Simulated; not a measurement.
# Debugging a many-body input for CuCl (Nantokite)

A first try at the G0W0 gap of CuCl (Nantokite), what the program said, and an input that works.

Calculated with an electronic-structure code; G0W0 on PBE, plane waves, PAW; PAW set soft_1.

The database entry behind the starting cell differs from later determinations by our own check (0.1 to 0.3 % short, probably kX units), so it need not match the best structure at ambient conditions.

In doubt: one-shot GW on d or f shells is unsure, so the values of those runs are not to be relied on.

### Step 1. Set-up

It takes space group F-43m (No. 216, cubic). Conventional cell: a = 5.406 Å, b = 5.406 Å, c = 5.406 Å, α = 90.00°, β = 90.00°, γ = 90.00°. Cu has 4 Cl at 2.34 Å nearest. Nearest to Cl lie 4 Cu at 2.34 Å. Farther neighbours and most contacts between anions are not listed.

As a file:

```cif
data_structure
_symmetry_space_group_name_H-M 'F-43m'
_symmetry_Int_Tables_number 216
_cell_length_a 5.4057
_cell_length_b 5.4057
_cell_length_c 5.4057
_cell_angle_alpha 90.000
_cell_angle_beta 90.000
_cell_angle_gamma 90.000
_cell_volume 157.96
loop_
_atom_site_label
_atom_site_type_symbol
_atom_site_symmetry_multiplicity
_atom_site_Wyckoff_symbol
_atom_site_fract_x
_atom_site_fract_y
_atom_site_fract_z
_atom_site_occupancy
Cu1 Cu 4 a 0.00000 0.00000 0.00000 1
Cl1 Cl 4 d 0.25000 0.25000 0.75000 1
```

The cell and positions come from the Crystallography Open Database and are kept as given unless a step says otherwise.

### Step 2. First try

File input.yaml:

```yaml
crystal:
  lattice:
    - [0.0, 2.70285, 2.70285]
    - [2.70285, 0.0, 2.70285]
    - [2.70285, 2.70285, 0.0]
  atoms:
    - { symbol: Cu, position: [0.0, 0.0, 0.0] }
    - { symbol: Cl, position: [0.25, 0.25, 0.25] }
kpoints:
  mp_grid: { grid: [2, 2, 2] }
hamiltonian:
  xc: pbe
  pseudopotentials: { kind: paw, paw: { folder: soft_1 } }
scf:
  occupations: { method: fixed }
gw:
  n_empty_bands: 64
  ecut_chi: 80
  qp_bands: [v2, c2]
  qp_kpoints: band_edges
  screening: { model: contour_deformation }
```

Launch:

```sh
$ dft run input.yaml --threads 3 --pin off --max-ram 92160MiB --backend cuda --events-out ev --progress --plain --runs-dir out --devices 1 --max-vram 13GiB
```

Numbers of over 12 decimals in the logs are rounded to 6 here.

The program printed:

```text
GPUs: using 1 of 1 available (devices: 1).
Engine: dft, x86_64-unknown-linux-gnu
Pseudopotentials: kind: paw
Pseudopotential: Cu, paw, valence charge 19, recommended cutoff 420 eV (normal), soft_1/Cu.paw
Pseudopotential: Cl, paw, valence charge 7, recommended cutoff 420 eV (normal), soft_1/Cl.paw
Functional definition: PBE
  parameter kappa = 0.804
  parameter beta = 0.066725
  exchange = pbe_x(kappa = kappa, mu = beta*pi^2/3)
  correlation = pbe_c(beta = beta)
device memory: the entry about to start is reckoned to put 0.8 GiB on a device that reports 39.6 GiB free (of which the cap on the GPU budget leaves the run 13.0 GiB)
GPU FFT provider: cuFFT
GPU libraries: cuBLAS 13.8.2, cuFFT 12.4.0, cuSOLVER 12.3.4
Crystal: 2 atoms, lattice volume = 39.491 Å³
Basis set: ecut = 420 eV, 749 PW (Γ)
Bands: 17, of which v1, the nominal top of the filled ones, is band 13 counted from 1 (12 counted from 0)
Symmetry: 24 space group operations
Space group: F-43m (ITA 216), of the structure as read, at distance tolerance 3.4e-5 Å
k-points: 3 of 8
Non-local potential: Cu, projectors of the file, l = 0: 3, l = 1: 2, l = 2: 3, l = 3: 1
Non-local potential: Cl, projectors of the file, l = 0: 2, l = 1: 2, l = 2: 1
PAW form: soft (Blöchl's): semilocal exchange-correlation on the pseudo side does not see the compensation charge
PAW one-centre angular grid: Cu, 590 points (default); XC on 64 Gauss nodes
PAW one-centre angular grid: Cl, 110 points (default); XC on 64 Gauss nodes
Initial density: superposition of atomic densities (chi_scale 0.1, normalization cell, long waves kept (reshape's long-wave potential 0.00 eV rms))
Initial wavefunctions: pseudopotential atomic-orbital guess
GPU buffer pool allocated for 19683 grid points (all kernels)
GPU transforms: local potential and band sums: pruned to the plane-wave sphere, on 25×25×25
Functional: x = pbe(κ = 0.804, μ = 0.219515), c = pbe(β = 0.066725)
SCF iter   1: F=—  HF=-7705.650513 eV  |F-HF|=—  |Δ(HF+E_count)|=         —  Δρ=9.74e-2  dr2=2.91e0  ethr=3.10e-3  ⟨swp⟩=4.7  Hψ=223  notcnv=0  defer=4
preconditioner: auto → none  [insulator: Δε(μ)=1.816 eV  Ē_g=11.523 eV  n_scr=14 (ndim 8)  ℏωp=25.1 eV  f_vac=0.098  ε∞_Penn≈5.7]
SCF iter   2: F=—  HF=-7706.311467 eV  |F-HF|=—  |Δ(HF+E_count)|=   6.61e-1  Δρ=1.98e-1  dr2=9.29e0  ethr=3.10e-3  ⟨swp⟩=3.7  Hψ=140  notcnv=0  defer=4  recentre
SCF iter   3: F=—  HF=-7705.015747 eV  |F-HF|=—  |Δ(HF+E_count)|=    1.30e0  Δρ=3.35e-2  dr2=3.81e-1  ethr=3.10e-3  ⟨swp⟩=2.7  Hψ=127  notcnv=0  defer=6
SCF iter   4: F=—  HF=-7704.955156 eV  |F-HF|=—  |Δ(HF+E_count)|=   6.06e-2  Δρ=1.49e-2  dr2=3.71e-2  ethr=1.47e-3  ⟨swp⟩=2.3  Hψ=99  notcnv=0  defer=2
SCF iter   5: F=—  HF=-7704.969546 eV  |F-HF|=—  |Δ(HF+E_count)|=   1.44e-2  Δρ=1.32e-2  dr2=4.07e-2  ethr=1.43e-4  ⟨swp⟩=2.3  Hψ=93  notcnv=0  defer=4
SCF iter   6: F=—  HF=-7704.964075 eV  |F-HF|=—  |Δ(HF+E_count)|=   5.47e-3  Δρ=4.89e-3  dr2=6.09e-3  ethr=1.43e-4  ⟨swp⟩=2.3  Hψ=69  notcnv=0  defer=4
SCF iter   7: F=—  HF=-7704.963114 eV  |F-HF|=—  |Δ(HF+E_count)|=   9.61e-4  Δρ=3.96e-4  dr2=3.81e-5  ethr=2.34e-5  ⟨swp⟩=2.0  Hψ=74  notcnv=0  defer=4
SCF iter   8: F=—  HF=-7704.963120 eV  |F-HF|=—  |Δ(HF+E_count)|=   5.81e-6  Δρ=2.37e-5  dr2=1.80e-7  ethr=1.46e-7  ⟨swp⟩=2.3  Hψ=81  notcnv=0
SCF iter   9: F=—  HF=-7704.963120 eV  |F-HF|=—  |Δ(HF+E_count)|=   5.32e-8  Δρ=4.73e-5  dr2=6.09e-7  ethr=3.85e-10  ⟨swp⟩=5.3  Hψ=231  notcnv=0
SCF iter  10: F=-7704.963120 eV  HF=-7704.963120 eV  |F-HF|=5.28e-10  |Δ(HF+E_count)|=   9.84e-8  Δρ=1.16e-6  dr2=4.44e-10  ethr=3.85e-10  ⟨swp⟩=1.0  Hψ=133  notcnv=0
SCF 1 converged in 10 iterations: F = -7704.963120 eV  dr2 = 4.44e-10
[...]
device memory: the entry about to start is reckoned to put 1.1 GiB on a device that reports 40.8 GiB free (of which the cap on the GPU budget leaves the run 13.0 GiB)
NSCF: frozen V_eff on 3 k-points
[...]
device memory: the entry about to start is reckoned to put 1.3 GiB on a device that reports 39.3 GiB free (of which the cap on the GPU budget leaves the run 13.0 GiB)
NSCF: frozen V_eff on 3 k-points
G₀W₀ screening: q 1/3
[... further progress lines ...]
device memory: the entry about to start is reckoned to put 0.3 GiB on a device that reports 39.1 GiB free (of which the cap on the GPU budget leaves the run 13.0 GiB)
NSCF: frozen V_eff on 1 k-points
device memory: the entry about to start is reckoned to put 0.3 GiB on a device that reports 39.1 GiB free (of which the cap on the GPU budget leaves the run 13.0 GiB)
NSCF: frozen V_eff on 1 k-points
device memory: the entry about to start is reckoned to put 0.3 GiB on a device that reports 39.1 GiB free (of which the cap on the GPU budget leaves the run 13.0 GiB)
NSCF: frozen V_eff on 1 k-points
SCF converged after 10 iterations
Free energy (F): -7704.963120 eV
Harris-Foulkes:  -7704.963120 eV  (|F-HF|=5.28e-10)
Internal energy: -7704.963120 eV  (E = F + TS)
E sigma→0 (E₀):  -7704.963120 eV
Fermi energy:    7.283641 eV
--- Per-component energies (eV) ---
  E_band       = -520.574989
  E_kinetic    = 413.989534
  E_local      = -6313.077413  (includes V_loc(G=0)·N_el)
  E_nonlocal   = 937.812942
  E_hartree    = 2702.971765
  E_xc         = -174.135497
  E_vxc        = -202.538735  (∫ρ·V_xc dr)
  E_paw        = -2484.725741  (= ΣΔE_a)
  E_vpaw       = -762.705231  (= ΣTr[D̂ρ^β])
  E_aug_tail   = 0.001129  (compensation charges beyond the density's cutoff)
  E_ewald      = -2787.799838
  E_smearing   = -0.000000  (= −TS)
  E_closure    = 0.000000  (closes the sum)
  Σ components = -7704.963120   (vs F -7704.963120, Δ=0.00e0)
--- Band table (eV) ---
  k-point 0: bands = [... 9 lower, 5.7024, 7.2836, 7.2836, 7.2836, 7.9155, 14.0062, 14.0062, 14.0062]
  k-point 1: bands = [... 9 lower, 5.7744, 5.8359, 6.6919, 6.6919, 10.2462, 14.2389, 14.4363, 14.4363]
  k-point 2: bands = [... 9 lower, 5.8267, 5.8860, 6.1082, 6.1082, 10.7569, 11.7940, 16.2293, 18.3437]
--- G₀W₀: contour deformation, 8 samples at zero and on the imaginary axis and 1 off it, 8 q-points, 64 empty bands' worth ---
  eigenvalues of the whole cell's RPA ε∞ on this k-mesh (on a slab, of 1 + 4πα/V) = 51.6959, 51.6959, 51.6959; static W/v taken at q = 0 is 0.019344
  bands read: the sum over 77 bands ends inside a degenerate multiplet in 1 slot, whose members it reads at an even weight; the widest, k=1: bands 77 to 78 (counted from 1) at 1/2 each
  gw.qp_kpoints: band_edges: 3 of 3 stored k-points solved, in 1 pass; an edge of the gap read off the rows below is read off those points alone
  `?` marks the rows in doubt; gw_qp.tsv's column doubts and the gw_qp event give each row's grounds
    ik  band        ε_KS         Σx   Σc(E_QP)       V_xc       Z   E_QP_lin       E_QP  E_QP is
     0    12      7.2836   -41.8735     7.6558   -33.8214  0.6096     6.8711     6.8873  root
     0    13      7.2836   -41.8735     7.6558   -33.8214  0.6096     6.8711     6.8873  root
     0    14      7.9155    -6.7813    -4.9155   -11.7669  0.6761     7.9860     7.9856  root
     0    15     14.0062    -6.2120    -5.2703   -11.7442  0.6667    14.2746    14.2681  root
     1    12      6.6919   -41.7458     8.0176   -33.2907  0.5992     6.2337     6.2543  root ?
     1    13      6.6919   -41.7458     8.0176   -33.2907  0.5992     6.2337     6.2543  root ?
     1    14     10.2462    -7.4515    -5.0608   -12.7130  0.6685    10.4507    10.4469  root
     1    15     14.2389    -8.0905    -5.0289   -13.1597  0.6616    14.2793    14.2792  root
     2    12      6.1082   -44.2502     8.9704   -34.8253  0.5775     5.6303     5.6536  root ?
     2    13      6.1082   -44.2502     8.9704   -34.8253  0.5775     5.6303     5.6536  root ?
     2    14     10.7569   -10.1981    -3.9344   -14.0155  0.6740    10.6415    10.6400  root
     2    15     11.7940   -10.5017    -4.7938   -15.6263  0.6628    12.1357    12.1247  root
```

It took 11 s on 1 × NVIDIA H100 80GB HBM3 (shared by 6 runs) with 3 threads of AMD EPYC 7R13 (Zen 3), shared host; peak memory 0.98 GiB.

In the SCF lines HF is the Harris–Foulkes energy and dr2 the Hartree energy of the density residual, in eV; the loop may stop once dr2 is under the threshold and the program's other checks hold. Hψ counts applications of the Hamiltonian.

Q: What is the fault?

The run ended normally, though the input holds a fault or crude settings.

The fault: G0W0 on a mesh far too coarse. So few points can't sample the density or the screening, and the band edges may lie elsewhere in the zone.

It printed a gap of 1.10 eV, which is an artefact of the settings.

### Step 3. A better input

Now the one-shot GW correction: screening in the RPA, then the self-energy of the levels asked for. This step takes PAW set soft_1 files.

input.yaml: that of step 2 with these lines changed.

```diff
@@ -9,3 +9,3 @@
 kpoints:
-  mp_grid: { grid: [2, 2, 2] }
+  mp_grid: { grid: [6, 6, 6] }
 hamiltonian:
@@ -16,4 +16,4 @@
 gw:
-  n_empty_bands: 64
-  ecut_chi: 80
+  n_empty_bands: 117
+  ecut_chi: 120
   qp_bands: [v2, c2]
```

The program printed:

```text
GPUs: using 1 of 1 available (devices: 1).
[...]
GPU FFT provider: cuFFT
GPU libraries: cuBLAS 13.8.2, cuFFT 12.4.0, cuSOLVER 12.3.4
Crystal: 2 atoms, lattice volume = 39.491 Å³
Basis set: ecut = 420 eV, 749 PW (Γ)
Bands: 17, of which v1, the nominal top of the filled ones, is band 13 counted from 1 (12 counted from 0)
Symmetry: 24 space group operations
[...]
k-points: 16 of 216 (time reversal used)
[...]
GPU buffer pool allocated for 19683 grid points (all kernels)
[...]
SCF iter   1: F=—  HF=-7706.286387 eV  |F-HF|=—  |Δ(HF+E_count)|=         —  Δρ=1.01e-1  dr2=3.36e0  ethr=3.10e-3  ⟨swp⟩=4.9  Hψ=1210  notcnv=0  defer=28
[...]
SCF iter   9: F=-7705.437389 eV  HF=-7705.437389 eV  |F-HF|=1.09e-8  |Δ(HF+E_count)|=   1.71e-8  Δρ=4.96e-6  dr2=7.57e-9  ethr=3.85e-10  ⟨swp⟩=4.9  Hψ=1091  notcnv=0
SCF 1 converged in 9 iterations: F = -7705.437389 eV  dr2 = 7.57e-9
[...]
2    13      6.8952   -42.2440     7.3414   -34.0259  0.6393     6.1774     6.0185  root ?
[...]
2    15     13.5006    -7.6557    -4.6928   -12.7068  0.6996    13.8949    13.8589  root
[...]
3    15     14.1030    -8.1202    -4.8151   -13.2279  0.6861    14.4121    14.3955  root
[...]
4    14      9.1903    -9.3505    -3.8669   -13.5203  0.7229     9.5150     9.4931  root
[...]
7    15     13.3127    -8.5329    -4.2264   -13.0704  0.7053    13.6461    13.6239  root
[...]
9    14     10.6775    -8.8692    -3.8726   -13.0213  0.7195    10.9744    10.9570  root
     9    15     11.8519    -9.3425    -4.2050   -14.3501  0.7122    12.4734    12.6545  root ?
    12    12      6.1874   -44.2505     8.4021   -34.9663  0.6155     5.4483     5.3053  root ?
    12    13      6.1874   -44.2505     8.4021   -34.9663  0.6155     5.4483     5.3053  root ?
    12    14     10.7171   -10.8876    -3.1496   -14.2602  0.7232    10.9495    10.9400  root
    12    15     11.7349   -10.9217    -4.0065   -15.7500  0.7090    12.3752    12.5568  root ?
[key lines of the parts left out:]
SCF converged after 9 iterations
Free energy (F): -7705.437389 eV
Fermi energy:    7.295046 eV
```

The job ended after 18 s (1 × NVIDIA H100 80GB HBM3 (shared by 6 runs) with 3 threads; peak memory 1.1 GiB).

This step gave:

| Property | Result |
| --- | --- |
| bands summed | 130 |
| RPA ε∞ on this mesh (eigenvalues) | 7.183, 7.183, 7.183 |
| plane waves in the screening matrix | 113 |
| q-points in the mesh | 216 |
| G0W0 gap on the mesh | 1.657 eV |
| k of the valence top | 0, 0, 0 |
| k of the conduction bottom | 0, 0, 0 |
| starting gap on the mesh | 0.5408 eV |
| Z at the valence top | 0.6478 |
| Z at the conduction bottom | 0.7341 |
| least direct G0W0 gap on the computed points | 1.657 eV |

The gap on the mesh goes from 0.54 eV to 1.66 eV, a correction of +1.12 eV. The program marks an edge row as in doubt. Between the two edge states, bare exchange in place of the xc potential would open the gap by 12.10 eV, and correlation takes back 10.98 eV.

### Step 4. Outcome

| Quantity | Value |
| --- | --- |
| first try | converged after 11 s |
| better run | G0W0 gap on the mesh 1.66 eV (6×6×6 mesh, 117 empty bands, screening to 120 eV, PAW set soft_1 files) |

What this shows: The second run differs in: mesh, empty bands and screening cutoff (eV). Bands and cutoff are finite, so the gap is not at the basis limit. The miss can reach some tenths of an eV and take either sign; the mesh is an error of its own. The 6×6×6 mesh is coarse for this cell (its supercell is 23 Å along the shortest edge). The RPA ε∞ on it, from the PBE start, is 7.18; such meshes misread the long-range screening, most where the gap is narrow. A d shell, filled or nearly so, lies near the gap. One-shot GW converges very slowly in bands there, not always from below, and on a semilocal start the gap tends to come out low; starts rich in exact exchange can overshoot instead. The program marks a band-edge row as in doubt, so the gap is less sure than its digits.

[Paths, hosts, dates, memory and timing lines, banners, echoed tables and standing remarks are left out of the program output.]

[Logs are printed without paths, hosts, clocks, repeated set-up lines and the standing remarks that a program may print on its own settings, such as how far it seeks lower states.]

[Runs of the session that timed out or met a known fault of the program may be left out.]

[Cells called generated may have been cut or substituted from an entry of the Crystallography Open Database or the Materials Project.]

[Hosts, paths, dates, database ids (printed as entryN), source tags and the programs' standing remarks are cut or masked in the printed files.]
